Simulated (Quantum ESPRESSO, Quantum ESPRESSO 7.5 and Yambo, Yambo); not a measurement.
# WO3 (Pm-3m): G0W0 with Yambo, start to end

Aim: the G0W0 gap of WO3 (Pm-3m) on PBEsol, step by step.

Program: Quantum ESPRESSO 7.5 and Yambo 5.3.0. Level of theory: PBEsol and many-body steps on it, plane waves. Results are calculated unless marked as measured.

This is a report of a sequence of runs, with most program output left out.

## (1) Starting point

The structure is cubic, space group Pm-3m (No. 221). Conventional cell: a = 3.806 Å, b = 3.806 Å, c = 3.806 Å, α = 90.00°, β = 90.00°, γ = 90.00°. Nearest to W lie 6 O at 1.90 Å. Nearest to O lie 2 W at 1.90 Å. Farther neighbours and most contacts between anions are not listed.

The cell and positions are those that the Materials Project relaxed with its own functionals (PBE, PBE+U or r2SCAN), kept fixed. Spin-orbit coupling is left out unless a step names it.

## (2) Ground state

This step: Quantum ESPRESSO 7.5; DFT, PBEsol, plane waves, norm-conserving pseudopotentials.

The ground-state density comes first.

pw.in

```
&control
  calculation = 'scf'
  prefix = 'x'
  outdir = 'o'
  pseudo_dir = 'pseudo'
/
&system
  ibrav = 0
  nat = 4
  ntyp = 2
  ecutwfc = 72.0
  nbnd = 22
  force_symmorphic = .true.
/
&electrons
  conv_thr = 1e-10
  electron_maxstep = 80
  mixing_beta = 0.5
/
ATOMIC_SPECIES
  W 183.84 W.upf
  O 15.999 O.upf
CELL_PARAMETERS angstrom
  3.8062047500 0.0000000000 0.0000000000
  0.0000000000 3.8062047500 0.0000000000
  0.0000000000 0.0000000000 3.8062047500
ATOMIC_POSITIONS crystal
  W 0.0000000000 0.0000000000 0.0000000000
  O 0.0000000000 0.0000000000 0.5000000000
  O 0.0000000000 0.5000000000 0.0000000000
  O 0.5000000000 0.0000000000 0.0000000000
K_POINTS automatic
  6 6 6 0 0 0
```

The run is started by

```bash
> OMP_NUM_THREADS=1 mpirun -n 4 pw.x -nk 4 -in pw.in > pw.out
```

Run time: 8.6 s. Hardware: 4 MPI ranks of Arm Neoverse V1, shared host; peak memory 0.27 GiB; 34 s of CPU time.

This step gave:

```yaml
total_energy: -3411.2606 eV
gap: 0.5854 eV
k_of_the_valence_top: -0.5, -0.5, -0.5
k_of_the_conduction_bottom: 0, 0, 0
least_direct_gap: 1.637 eV
```

The gap is indirect, with the least direct gap 1.05 eV higher.

## (3) Bands along the symmetry lines

Levels along a band path, at the cheap level, show where the edges lie and whether the meshes to come will hold them.

pw.in

```
&control
  calculation = 'bands'
  prefix = 'x'
  outdir = 'o'
  pseudo_dir = 'pseudo'
/
&system
  ibrav = 0
  nat = 4
  ntyp = 2
  ecutwfc = 72.0
  nbnd = 22
  force_symmorphic = .true.
/
&electrons
  conv_thr = 1e-9
  electron_maxstep = 80
  diago_full_acc = .true.
  diago_thr_init = 5e-6
/
ATOMIC_SPECIES
  W 183.84 W.upf
  O 15.999 O.upf
CELL_PARAMETERS angstrom
  3.8062047500 0.0000000000 0.0000000000
  0.0000000000 3.8062047500 0.0000000000
  0.0000000000 0.0000000000 3.8062047500
ATOMIC_POSITIONS crystal
  W 0.0000000000 0.0000000000 0.0000000000
  O 0.0000000000 0.0000000000 0.5000000000
  O 0.0000000000 0.5000000000 0.0000000000
  O 0.5000000000 0.0000000000 0.0000000000
K_POINTS crystal
  50
  0.00000000 0.00000000 0.00000000 1
  0.00000000 0.06250000 0.00000000 1
  0.00000000 0.12500000 0.00000000 1
  0.00000000 0.18750000 0.00000000 1
  0.00000000 0.25000000 0.00000000 1
  0.00000000 0.31250000 0.00000000 1
  0.00000000 0.37500000 0.00000000 1
  0.00000000 0.43750000 0.00000000 1
  0.00000000 0.50000000 0.00000000 1
  0.06250000 0.50000000 0.00000000 1
  0.12500000 0.50000000 0.00000000 1
  0.18750000 0.50000000 0.00000000 1
  0.25000000 0.50000000 0.00000000 1
  0.31250000 0.50000000 0.00000000 1
  0.37500000 0.50000000 0.00000000 1
  0.43750000 0.50000000 0.00000000 1
  0.50000000 0.50000000 0.00000000 1
  0.43750000 0.43750000 0.00000000 1
  0.37500000 0.37500000 0.00000000 1
  0.31250000 0.31250000 0.00000000 1
  0.25000000 0.25000000 0.00000000 1
  0.18750000 0.18750000 0.00000000 1
  0.12500000 0.12500000 0.00000000 1
  0.06250000 0.06250000 0.00000000 1
  0.00000000 0.00000000 0.00000000 1
  0.06250000 0.06250000 0.06250000 1
  0.12500000 0.12500000 0.12500000 1
  0.18750000 0.18750000 0.18750000 1
  0.25000000 0.25000000 0.25000000 1
  0.31250000 0.31250000 0.31250000 1
  0.37500000 0.37500000 0.37500000 1
  0.43750000 0.43750000 0.43750000 1
  0.50000000 0.50000000 0.50000000 1
  0.43750000 0.50000000 0.43750000 1
  0.37500000 0.50000000 0.37500000 1
  0.31250000 0.50000000 0.31250000 1
  0.25000000 0.50000000 0.25000000 1
  0.18750000 0.50000000 0.18750000 1
  0.12500000 0.50000000 0.12500000 1
  0.06250000 0.50000000 0.06250000 1
  0.00000000 0.50000000 0.00000000 1
  0.50000000 0.50000000 0.50000000 1
  0.50000000 0.50000000 0.43750000 1
  0.50000000 0.50000000 0.37500000 1
  0.50000000 0.50000000 0.31250000 1
  0.50000000 0.50000000 0.25000000 1
  0.50000000 0.50000000 0.18750000 1
  0.50000000 0.50000000 0.12500000 1
  0.50000000 0.50000000 0.06250000 1
  0.50000000 0.50000000 0.00000000 1
```

Elapsed: 5.3 s, on 4 MPI ranks; peak memory 0.23 GiB.

This step gave:

| Item | Value |
| --- | --- |
| gap | 0.5853 eV |
| k of the valence top | 0.5, 0.5, 0.5 |
| k of the conduction bottom | 0, 0, 0 |
| least direct gap | 1.637 eV |

The gap is 0.585 eV, as in the run before at this level.

Electronic bands along the path, in eV, zero at the top of the highest filled band:

```tsv
point	band 13	band 14	band 15	band 16	band 17	band 18	band 19	band 20
Γ	-1.18	-1.05	-1.05	-1.05	0.59	0.59	0.59	5.62
halfway	-2.07	-1.33	-1.08	-1.08	0.61	2.60	2.60	5.63
X	-2.46	-1.47	-1.07	-1.07	0.64	4.10	4.10	5.63
halfway	-2.05	-1.99	-1.67	-0.58	2.63	4.11	4.63	6.78
M	-2.25	-1.91	-1.91	-0.01	4.12	4.12	5.49	7.08
halfway	-1.94	-1.75	-1.69	-0.75	2.53	2.70	3.47	6.59
Γ	-1.18	-1.05	-1.05	-1.05	0.59	0.59	0.59	5.62
halfway	-3.98	-0.91	-0.91	-0.62	3.30	3.58	3.58	9.21
R	-5.41	0.00	0.00	0.00	5.51	5.51	5.51	9.14
halfway	-3.97	-0.81	-0.79	-0.47	3.50	4.57	4.72	9.28
X	-2.46	-1.47	-1.07	-1.07	0.64	4.10	4.10	5.63
jump to R	-5.41	0.00	0.00	0.00	5.51	5.51	5.51	9.14
halfway	-4.74	-0.62	-0.62	-0.01	4.65	4.65	5.50	9.84
M	-2.25	-1.91	-1.91	-0.01	4.12	4.12	5.49	7.08
```

## (4) Empty states on the mesh, 4×4×4 mesh, 97 bands

The sums over transitions need many empty states on a uniform mesh; this step solves for them.

pw.in

```
&control
  calculation = 'nscf'
  prefix = 'x'
  outdir = 'o'
  pseudo_dir = 'pseudo'
/
&system
  ibrav = 0
  nat = 4
  ntyp = 2
  ecutwfc = 72.0
  nbnd = 97
  force_symmorphic = .true.
/
&electrons
  conv_thr = 1e-9
  electron_maxstep = 80
  diago_full_acc = .true.
  diago_thr_init = 5e-6
/
ATOMIC_SPECIES
  W 183.84 W.upf
  O 15.999 O.upf
CELL_PARAMETERS angstrom
  3.8062047500 0.0000000000 0.0000000000
  0.0000000000 3.8062047500 0.0000000000
  0.0000000000 0.0000000000 3.8062047500
ATOMIC_POSITIONS crystal
  W 0.0000000000 0.0000000000 0.0000000000
  O 0.0000000000 0.0000000000 0.5000000000
  O 0.0000000000 0.5000000000 0.0000000000
  O 0.5000000000 0.0000000000 0.0000000000
K_POINTS automatic
  4 4 4 0 0 0
```

Elapsed: 11 s, on 4 MPI ranks; peak memory 0.33 GiB; 45 s of CPU time.

This step gave:

| Quantity | Value |
| --- | --- |
| gap | 0.5853 eV |
| k of the valence top | -0.5, -0.5, -0.5 |
| k of the conduction bottom | 0, 0, 0 |
| least direct gap | 1.637 eV |
| k points computed | 10 |
| lowest point of the top converged band, above the valence top | 67.9653 eV |

On this mesh the gap is 0.585 eV.

## (5) Conversion and set-up

This step: Yambo 5.3.0; conversion and set-up on PBEsol, plane waves, norm-conserving pseudopotentials.

The states are converted to the many-body program's format and the q mesh is built.

The run is started by

```bash
> (cd o/x.save; p2y > p2y.log; mv SAVE ../..); yambo > setup.log
```

## (6) Screening and self-energy, 4×4×4 mesh, 97 bands, screening to 129.3 eV

Now the one-shot GW correction: screening in the RPA, then the self-energy of the levels asked for.

This step: G0W0 on PBEsol, plane waves, norm-conserving pseudopotentials.

gw1.in

```
HF_and_locXC
gw0
dyson
ppa
em1d
rim_cut
RandQpts= 1000000
RandGvec= 1 RL
EXXRLvcs= 72 Ry
VXCRLvcs= 288 Ry
Chimod= "HARTREE"
% BndsRnXp
 1 | 97 |
%
NGsBlkXp= 9.5 Ry
% LongDrXp
 1 | 1 | 1 |
%
% GbndRnge
 1 | 97 |
%
DysSolver= "n"
ExtendOut
PPAPntXp= 27.21138 eV
% QPkrange
 1 | 10 | 11 | 19 |
%
```

The run is started by

```bash
> OMP_NUM_THREADS=1 mpirun -n 4 yambo -F gw1.in -J gw1 -C gw1 > gw1.log
```

This step gave:

| Quantity | Value |
| --- | --- |
| G0W0 gap on the mesh | 1.395 eV |
| starting gap on the mesh | 0.5853 eV |
| k of the valence top | -0.5, -0.5, -0.5 |
| k of the conduction bottom | 0, 0, 0 |
| least direct G0W0 gap on the computed points | 2.556 eV |
| Z at the valence top | 0.7462 |
| Z at the conduction bottom | 0.8052 |

The gap on the mesh goes from 0.59 eV to 1.39 eV, a correction of +0.81 eV.

Limits: finite bands, cutoff and mesh; no spin-orbit coupling; coarse k mesh. v1 is the top filled band, c1 the lowest empty one. The levels before and after the correction (eV, zero at the valence-band top of each column):

```tsv
	conduction bottom	valence top
Kohn-Sham	0.59	0.00
G0W0	1.39	0.00
```

```tsv
	level	energy (eV)
Kohn-Sham	Γ v4	-1.176
Kohn-Sham	Γ v3-v1	-1.052
Kohn-Sham	Γ c1-c3	0.585
Kohn-Sham	(-0.5 -0.5 -0.5) v4	-5.407
Kohn-Sham	(-0.5 -0.5 -0.5) v3-v1	0.000
Kohn-Sham	(-0.5 -0.5 -0.5) c1-c3	5.511
G0W0	Γ v4	-1.285
G0W0	Γ v3-v1	-1.161
G0W0	Γ c1-c3	1.395
G0W0	(-0.5 -0.5 -0.5) v4	-5.745
G0W0	(-0.5 -0.5 -0.5) v3-v1	0.000
G0W0	(-0.5 -0.5 -0.5) c1-c3	6.639
```

## (7) Where the time went

Times are wall times on the hardware named with each run, good to a factor of about two.

```tsv
step	time	memory (GiB)
ground state	8.6 s	0.27
bands along the symmetry lines	5.3 s	0.23
empty states on the mesh	11 s	0.33
```

## (8) Summary of results

- PBEsol gap: 0.59 eV, indirect
- G0W0 gap on the mesh: 1.39 eV
- GW settings: 4×4×4 mesh, 97 bands, screening to 129.3 eV, Godby-Needs plasmon pole
- known limits: not at the basis limit; no spin-orbit coupling; coarse k mesh

G0W0 moves the gap on the mesh from 0.59 eV to 1.39 eV (+0.81 eV), with Z of 0.75 and 0.81 at the edges. The dearest step here is «screening and self-energy». Bands and cutoff are finite, so the gap is not at the basis limit. The miss can reach some tenths of an eV and take either sign; the mesh is an error of its own. The 4×4×4 mesh is coarse for this cell, which bears on the long-range parts of exchange and screening. The many-body steps are scalar-relativistic: spin-orbit coupling is not in them.

[Paths, hosts, dates, memory and timing lines, banners, echoed tables and standing remarks are left out of the program output.]

[Logs are printed without paths, hosts, clocks, repeated set-up lines and the standing remarks that a program may print on its own settings, such as how far it seeks lower states.]

[Runs of the session that timed out or met a known fault of the program may be left out.]

[Hosts, paths, dates, database ids (printed as entryN), source tags and the programs' standing remarks are cut or masked in the printed files.]
